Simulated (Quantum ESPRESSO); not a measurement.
# EuAl2Si2: parallel and opposed starts, part 2 of 2

Wanted: the moments of EuAl2Si2 and the energy of each order that was tried.

Quantum ESPRESSO 7.5; PBE with U = 6 eV on Eu f (atomic projectors); plane waves with SSSP 1.3 efficiency PBE potentials, no spin-orbit coupling.

So far, absolute magnetization (μB): step 2 (start 1: ferro +) 7.24.

## Step 3: Run 2, typed as antiferro q=(0,1/2,0) +−

The cell is doubled to 10 atoms to hold this order. The wavevector q is in fractions of the reciprocal vectors of the crystal's primitive cell, as the cells of these inputs are built from it; moments change sign between cells as cos(2π q·R).

The input, pw.in:

```
&CONTROL
  calculation = 'scf'
  prefix = 'pwscf'
  outdir = './tmp'
  pseudo_dir = './pseudo'
  disk_io = 'nowf'
/
&SYSTEM
  ibrav = 0
  celldm(1) = 8
  nat = 10
  ntyp = 4
  ecutwfc = 50
  ecutrho = 400
  nbnd = 44
  occupations = 'smearing'
  smearing = 'fd'
  degauss = 0.00367493
  nspin = 2
  starting_magnetization(1) = 0.4118
  starting_magnetization(2) = -0.4118
  starting_magnetization(3) = 0
  starting_magnetization(4) = 0
/
&ELECTRONS
  conv_thr = 2d-08
  electron_maxstep = 150
  mixing_beta = 0.3
/
ATOMIC_SPECIES
Eu1   151.9640 Eu.paw.z_17.atompaw.wentzcovitch.v1.2.upf
Eu2   151.9640 Eu.paw.z_17.atompaw.wentzcovitch.v1.2.upf
Al     26.9815 Al.pbe-n-kjpaw_psl.1.0.0.UPF
Si     28.0850 Si.pbe-n-rrkjus_psl.1.0.0.UPF
CELL_PARAMETERS alat
   0.9876181158825    0.0000000000000    0.0000000000000
  -0.9876181158825    1.7106047551733    0.0000000000000
   0.0000000000000    0.0000000000000    1.7146902423323
ATOMIC_POSITIONS crystal
Eu1     0.0000000000    0.0000000000    0.0000000000
Eu2     0.0000000000    0.5000000000    0.0000000000
Al      0.3333333333    0.3333333334    0.6298000000
Al      0.3333333333    0.8333333333    0.6298000000
Al      0.6666666667    0.1666666666    0.3702000000
Al      0.6666666667    0.6666666666    0.3702000000
Si      0.3333333333    0.3333333334    0.2617000000
Si      0.3333333333    0.8333333333    0.2617000000
Si      0.6666666667    0.1666666666    0.7383000000
Si      0.6666666667    0.6666666666    0.7383000000
K_POINTS automatic
8 4 4 0 0 0
HUBBARD {atomic}
U Eu1-4f 6.0000
U Eu2-4f 6.0000
```

Launch:

```console
> OMP_NUM_THREADS=1 mpirun -n 4 pw.x -nk 4 -in pw.in > pw.out
```

What it wrote:

```text
[banner, memory and clock lines left out]
Program PWSCF v.7.5 starts

     file Eu.paw.z_17.atompaw.wentzcovitch.v1.2.upf: wavefunction(s)  6S 0P 5D 0D 4F 0F renormalized
     file Eu.paw.z_17.atompaw.wentzcovitch.v1.2.upf: wavefunction(s)  6S 0P 5D 0D 4F 0F renormalized
     file Al.pbe-n-kjpaw_psl.1.0.0.UPF: wavefunction(s)  3S 3P renormalized
     Message from routine setup:
     using ibrav=0 with symmetry is DISCOURAGED, use correct ibrav instead

     bravais-lattice index     =            0
     lattice parameter (alat)  =       8.0000  a.u.
     unit-cell volume          =    1483.1817 (a.u.)^3
     number of atoms/cell      =           10
     number of atomic types    =            4
     number of electrons       =        62.00
     number of Kohn-Sham states=           44
     kinetic-energy cutoff     =      50.0000  Ry
     charge density cutoff     =     400.0000  Ry
     scf convergence threshold =      2.0E-08
     mixing beta               =       0.3000
     number of iterations used =            8  plain     mixing
     Exchange-correlation= PBE
                           (   1   4   3   4   0   0   0)
     Hubbard projectors: atomic
     Hubbard parameters of DFT+U (Dudarev formulation) in eV:
     U(Eu1-4f) =  6.0000
     U(Eu2-4f) =  6.0000

     Internal variables: lda_plus_u =T, lda_plus_u_kind = 0

     Internal variables: orbital_resolved =F, hub_pot_fix =F, apply_U = F

     celldm(1)=   8.000000  celldm(2)=   0.000000  celldm(3)=   0.000000
     celldm(4)=   0.000000  celldm(5)=   0.000000  celldm(6)=   0.000000

     crystal axes: (cart. coord. in units of alat)
               a(1) = (   0.987618   0.000000   0.000000 )
               a(2) = (  -0.987618   1.710605   0.000000 )
               a(3) = (   0.000000   0.000000   1.714690 )

     reciprocal axes: (cart. coord. in units 2 pi/alat)
               b(1) = (  1.012537  0.584589 -0.000000 )
               b(2) = (  0.000000  0.584589  0.000000 )
               b(3) = (  0.000000 -0.000000  0.583196 )

     PseudoPot. # 1 for Eu read from file:
     Eu.paw.z_17.atompaw.wentzcovitch.v1.2.upf
     Pseudo is Projector augmented-wave + core cor, Zval = 17.0

     PseudoPot. # 2 for Eu read from file:
     Eu.paw.z_17.atompaw.wentzcovitch.v1.2.upf
     Pseudo is Projector augmented-wave + core cor, Zval = 17.0

     PseudoPot. # 3 for Al read from file:
     Al.pbe-n-kjpaw_psl.1.0.0.UPF
     Pseudo is Projector augmented-wave + core cor, Zval =  3.0

     PseudoPot. # 4 for Si read from file:
     Si.pbe-n-rrkjus_psl.1.0.0.UPF
     Pseudo is Ultrasoft + core correction, Zval =  4.0

     atomic species   valence    mass     pseudopotential
     Eu1              17.00   151.96400     Eu( 1.00)
     Eu2              17.00   151.96400     Eu( 1.00)
     Al                3.00    26.98150     Al( 1.00)
     Si                4.00    28.08500     Si( 1.00)

     Starting magnetic structure
     atomic species   magnetization
     Eu1             0.412
     Eu2            -0.412
     Al              0.000
     Si              0.000

      4 Sym. Ops., with inversion, found

   Cartesian axes

     site n.     atom                  positions (alat units)
         1        Eu1    tau(   1) = (   0.0000000   0.0000000   0.0000000  )
         2        Eu2    tau(   2) = (  -0.4938091   0.8553024   0.0000000  )
         3        Al     tau(   3) = (  -0.0000000   0.5702016   1.0799119  )
         4        Al     tau(   4) = (  -0.4938091   1.4255040   1.0799119  )
         5        Al     tau(   5) = (   0.4938091   0.2851008   0.6347783  )
         6        Al     tau(   6) = (   0.0000000   1.1404032   0.6347783  )
         7        Si     tau(   7) = (  -0.0000000   0.5702016   0.4487344  )
         8        Si     tau(   8) = (  -0.4938091   1.4255040   0.4487344  )
         9        Si     tau(   9) = (   0.4938091   0.2851008   1.2659558  )
        10        Si     tau(  10) = (   0.0000000   1.1404032   1.2659558  )

     number of k points=    46  Fermi-Dirac smearing, width (Ry)=  0.0037
                       cart. coord. in units 2pi/alat
        k(    1) = (   0.0000000   0.0000000   0.0000000), wk =   0.0078125
        k(    2) = (   0.0000000   0.0000000   0.1457989), wk =   0.0156250
        k(    3) = (   0.0000000   0.0000000  -0.2915979), wk =   0.0078125
        k(    4) = (   0.0000000   0.1461471   0.0000000), wk =   0.0156250
        k(    5) = (   0.0000000   0.1461471   0.1457989), wk =   0.0156250
        [... 41 further k-points ...]

     Dense  grid:   200499 G-vectors     FFT dimensions: (  54, 108,  90)

     Smooth grid:    70843 G-vectors     FFT dimensions: (  36,  72,  64)

     Generating pointlists ...
     new r_m :   0.2993 (alat units)  2.3945 (a.u.) for type    1
     new r_m :   0.2993 (alat units)  2.3945 (a.u.) for type    2
     new r_m :   0.2474 (alat units)  1.9793 (a.u.) for type    3
     new r_m :   0.2474 (alat units)  1.9793 (a.u.) for type    4

     Initial potential from superposition of free atoms

     starting charge      61.9792, renormalised to      62.0000

     STARTING HUBBARD OCCUPATIONS:

     =================== HUBBARD OCCUPATIONS ===================
     ------------------------ ATOM    1 ------------------------
     Tr[ns(  1)] (up, down, total) =   6.00000  0.00000  6.00000
     Atomic magnetic moment for atom   1 =   6.00000
     [... lines left out ...]
     ------------------------ ATOM    2 ------------------------
     Tr[ns(  2)] (up, down, total) =   0.00000  6.00000  6.00000
     Atomic magnetic moment for atom   2 =  -6.00000
     [... lines left out ...]
     Number of occupied Hubbard levels =   12.0000

     Atomic wfc used for Hubbard projectors are NOT orthogonalized

     Starting wfcs are   96 randomized atomic wfcs
     Checking if some PAW data can be deallocated...

     Self-consistent Calculation

     iteration #  1     ecut=    50.00 Ry     beta= 0.30
     Davidson diagonalization with overlap
     ethr =  1.00E-02,  avg # of iterations =  2.2

     =================== HUBBARD OCCUPATIONS ===================
     ------------------------ ATOM    1 ------------------------
     Tr[ns(  1)] (up, down, total) =   7.00014  0.02099  7.02113
     Atomic magnetic moment for atom   1 =   6.97916
     [... lines left out ...]
     ------------------------ ATOM    2 ------------------------
     Tr[ns(  2)] (up, down, total) =   0.02008  6.99928  7.01936
     Atomic magnetic moment for atom   2 =  -6.97921
     [... lines left out ...]
     Number of occupied Hubbard levels =   14.0405

     total energy              =   -1488.47666020 Ry
     estimated scf accuracy    <       1.40349037 Ry

     total magnetization       =     0.01 Bohr mag/cell
     absolute magnetization    =    14.99 Bohr mag/cell

     iteration #  2     ecut=    50.00 Ry     beta= 0.30
     Davidson diagonalization with overlap
     c_bands:  3 eigenvalues not converged
     ethr =  2.26E-03,  avg # of iterations = 10.8

     total energy              =   -1488.81575197 Ry
     estimated scf accuracy    <       0.36755920 Ry

     total magnetization       =     0.00 Bohr mag/cell
     absolute magnetization    =    14.50 Bohr mag/cell

     [... further iterations left out ...]

     iteration # 14     ecut=    50.00 Ry     beta= 0.30
     Davidson diagonalization with overlap
     ethr =  4.99E-11,  avg # of iterations =  6.7

     total energy              =   -1488.95308928 Ry
     estimated scf accuracy    <       0.00000007 Ry

     total magnetization       =    -0.00 Bohr mag/cell
     absolute magnetization    =    14.33 Bohr mag/cell

     iteration # 15     ecut=    50.00 Ry     beta= 0.30
     Davidson diagonalization with overlap
     ethr =  4.99E-11,  avg # of iterations =  3.4

     Magnetic moment per site  (integrated on atomic sphere of radius R)
     atom   1 (R=0.299)  charge= 14.8792  magn=  6.8541
     atom   2 (R=0.299)  charge= 14.8792  magn= -6.8541
     atom   3 (R=0.247)  charge=  1.1507  magn= -0.0015
     atom   4 (R=0.247)  charge=  1.1507  magn=  0.0015
     atom   5 (R=0.247)  charge=  1.1507  magn=  0.0015
     atom   6 (R=0.247)  charge=  1.1507  magn= -0.0015
     atom   7 (R=0.247)  charge=  2.2002  magn=  0.0026
     atom   8 (R=0.247)  charge=  2.2002  magn= -0.0026
     atom   9 (R=0.247)  charge=  2.2002  magn= -0.0026
     atom  10 (R=0.247)  charge=  2.2002  magn=  0.0026

     End of self-consistent calculation

     =================== HUBBARD OCCUPATIONS ===================
     ------------------------ ATOM    1 ------------------------
     Tr[ns(  1)] (up, down, total) =   6.90372  0.01161  6.91534
     Atomic magnetic moment for atom   1 =   6.89211
     [... lines left out ...]
     ------------------------ ATOM    2 ------------------------
     Tr[ns(  2)] (up, down, total) =   0.01161  6.90373  6.91534
     Atomic magnetic moment for atom   2 =  -6.89211
     [... lines left out ...]
     Number of occupied Hubbard levels =   13.8307

     [... lines left out ...]
     the Fermi energy is     7.9561 ev

!    total energy              =   -1488.95308929 Ry
     estimated scf accuracy    <       0.00000001 Ry
     smearing contrib. (-TS)   =      -0.00150181 Ry
     internal energy E=F+TS    =   -1488.95158748 Ry

     The total energy is F=E-TS. E is the sum of the following terms:
     one-electron contribution =    -248.75746582 Ry
     hartree contribution      =     161.79465007 Ry
     xc contribution           =     -77.65576438 Ry
     ewald contribution        =    -272.16230905 Ry
     Hubbard energy            =       0.04694501 Ry
     one-center paw contrib.   =   -1052.21764332 Ry

     total magnetization       =     0.00 Bohr mag/cell
     absolute magnetization    =    14.33 Bohr mag/cell

     convergence has been achieved in  15 iterations
```

Elapsed: 7.1 min, on 4 MPI ranks of Arm Neoverse V2, shared host; peak memory 3.3 GiB.

Spin moment in the atom's sphere by atom:

| atom | spin moment in the atom's sphere (μB) |
| --- | --- |
| Eu1 | 6.85 |
| Eu2 | -6.85 |
| Al3 | 0.00 |
| Al4 | 0.00 |
| Al5 | 0.00 |
| Al6 | 0.00 |
| Si7 | 0.00 |
| Si8 | 0.00 |
| Si9 | 0.00 |
| Si10 | 0.00 |

This step gave:

```
smearing term TS       : 0.02043 eV
magnetization          : 0 μB
absolute magnetization : 14.33 μB
final state            : antiferromagnetic
```

Spin density in the bc plane at fractional x = 0.333, with atoms of Al and Si within 0.2 Å of it.

Ten even steps from '0' (-3.83 × 1e-2 e/Å³) to '9' (3.68 × 1e-2 e/Å³), each cell a mean:
```
89986554443210123455566
78876555444321234445556
66666555444433334445555
55655555544444444445555
55555555555544444445555
55555555555555555555444
55444445555555555555545
55444445555555555555555
55544455544445555544555
55555555544445555444555
55555555544455555445555
55555544455555555555555
55554444555555555555544
55555445555544455554444
55555555555444444444445
56655555544444444444555
66666655444333334445556
78876655443321233445566
89986555443210023445566
```
Columns run along b (8.4 Å), rows up along c (7.3 Å). Atoms in or near the plane, at fractional coordinates: Al at (0.33, 0.63), Al at (0.83, 0.63), Si at (0.33, 0.26), Si at (0.83, 0.26).

Valence density in the bc plane at fractional x = 0.333, with atoms of Al and Si within 0.2 Å of it. It is the smooth field of the valence electrons, not physical close to the nuclei.

Ten even steps from '_' (0.05 e/Å³) to '@' (0.66 e/Å³), each cell a mean:
```
..----::______________..::--::..______________
..::::..________________..::::..______________
....::....____________....::....______________
::::::::................::::::................
::::::::::::::....::::::::::::::::::....::::::
::::::::::::..____::--::::::::::--::..__..::::
::....::::::..==--..::::::....::::..::==..::::
..........::__::....::..........::....--__..::
..______..........::....______....::......::..
________....::----::....______....::----::::..
..____....::--====--::..______....::--==--::..
........::--==++++==--::........::==++++++--::
::....::--====----++==::......::==++----==++--
::....::--++--%%**==++--......::======@@--++==
........--++--++======::......::==++--**--++--
..____..::==++====++--....____..--++++==++==::
..____....::--====--::..______....--====--::..
....::....................::..................
..----::______________..::--::..______________
```
Columns run along b (8.4 Å), rows up along c (7.3 Å). Atoms in or near the plane, at fractional coordinates: Al at (0.33, 0.63), Al at (0.83, 0.63), Si at (0.33, 0.26), Si at (0.83, 0.26).

## Step 4: Start 3: no spin polarisation

The input, pw.in:

```
&CONTROL
  calculation = 'scf'
  prefix = 'pwscf'
  outdir = './tmp'
  pseudo_dir = './pseudo'
  disk_io = 'nowf'
/
&SYSTEM
  ibrav = 0
  celldm(1) = 8
  nat = 5
  ntyp = 3
  ecutwfc = 50
  ecutrho = 400
  nbnd = 24
  occupations = 'smearing'
  smearing = 'fd'
  degauss = 0.00367493
/
&ELECTRONS
  conv_thr = 1d-08
  electron_maxstep = 150
  mixing_beta = 0.3
/
ATOMIC_SPECIES
Eu    151.9640 Eu.paw.z_17.atompaw.wentzcovitch.v1.2.upf
Al     26.9815 Al.pbe-n-kjpaw_psl.1.0.0.UPF
Si     28.0850 Si.pbe-n-rrkjus_psl.1.0.0.UPF
CELL_PARAMETERS alat
   0.9876181158825    0.0000000000000    0.0000000000000
  -0.4938090579413    0.8553023775866    0.0000000000000
   0.0000000000000    0.0000000000000    1.7146902423323
ATOMIC_POSITIONS crystal
Eu      0.0000000000    0.0000000000    0.0000000000
Al      0.3333333333    0.6666666667    0.6298000000
Al      0.6666666667    0.3333333333    0.3702000000
Si      0.3333333333    0.6666666667    0.2617000000
Si      0.6666666667    0.3333333333    0.7383000000
K_POINTS automatic
8 8 4 0 0 0
HUBBARD {atomic}
U Eu-4f 6.0000
```

What it wrote:

```text
     [... lines left out ...]
Program PWSCF v.7.5 starts
     [... lines left out ...]
     number of atoms/cell      =            5
     [... lines left out ...]
     number of electrons       =        31.00
     number of Kohn-Sham states=           24
     kinetic-energy cutoff     =      50.0000  Ry
     charge density cutoff     =     400.0000  Ry
     scf convergence threshold =      1.0E-08
     [... lines left out ...]
     12 Sym. Ops., with inversion, found
     [... lines left out ...]
     number of k points=    35  Fermi-Dirac smearing, width (Ry)=  0.0037
     [... lines left out ...]
     iteration # 53     ecut=    50.00 Ry     beta= 0.30
     [... lines left out ...]
     Tr[ns(  1)] =   6.63160
     [... lines left out ...]
     the Fermi energy is     8.2998 ev
!    total energy              =    -743.75710784 Ry
     estimated scf accuracy    <          1.2E-09 Ry
     smearing contrib. (-TS)   =      -0.00762172 Ry
     [... lines left out ...]
     convergence has been achieved in  53 iterations
```

Run time: 2.7 min. Hardware: 4 MPI ranks; peak memory 1.4 GiB.

Numbers from this step:

```yaml
smearing_term_ts: 0.1037 eV
final_state: non-magnetic (no spin polarisation)
```

## Step 5: Energies of the orders

An order is kept where moments of 0.15 μB or more survive with the typed signs; meshes match where a doubled cell samples the same k points as the first cell.

Orders:

| start | final state | typed order kept | energy over the lowest (meV a seeded atom) | largest site moment (μB) | net moment (μB a cell of the first run) | mesh matched | CPU time (s) |
| --- | --- | --- | --- | --- | --- | --- | --- |
| ferro + | ferromagnetic | yes | 0 | 6.854 | 7.01 | yes | 377.3 |
| antiferro q=(0,1/2,0) +- | antiferromagnetic | yes | 7.878 | 6.854 | 0 | yes | 1693 |
| no spin polarisation | non-magnetic | - | 9796 | 0 | 0 | yes | 637 |

## Step 6: Occupations of the corrected shells in the lowest state

Occupations of the Hubbard shells:

| block | type | shell | spin | electrons | occupation numbers |
| --- | --- | --- | --- | --- | --- |
| 1 | Eu | 4f | up | 6.9 | 0.980 0.980 0.984 0.988 0.988 0.990 0.990 |
| 1 | Eu | 4f | down | 0.012 | 0.000 0.001 0.001 0.001 0.002 0.003 0.003 |

## Step 7: Summary of results

| Property | Result |
| --- | --- |
| lowest state found | ferromagnetic (from ferro +) |
| largest site moment | 6.85 μB |
| next state with moments | antiferromagnetic, 7.88 meV a seeded atom higher |
| state without moments (under the same U) | 9796 meV a seeded atom higher |

Under a U the spinless run pays the Hubbard penalty of a partly filled shell, so its energy overstates what forming the moments gains. The smearing terms TS of the orders run from 8.1 to 10 meV a seeded atom, so the differences would change at a smaller width: an order with a larger TS is lowered more by the smearing. Only these 3 starts were compared; other wavevectors, canted and longer-period orders were not. The 4f shell is half filled, so the spin-only picture is fair. In another run degenerate orbitals of a corrected shell are partly filled, so under the U its energy may be too high.

[Logs and program files are shortened in this print: banners, set-up blocks, solver, clock and traceback lines can be left out without a mark of their own.]

[Logs are printed without paths, hosts, clocks, repeated set-up lines and the standing remarks that a program may print on its own settings, such as how far it seeks lower states.]

[Hosts, paths, dates, database ids (printed as entryN), source tags and the programs' standing remarks are cut or masked in the printed files.]

[Where a cell is said to come from a database of computed structures, the database is the Materials Project.]
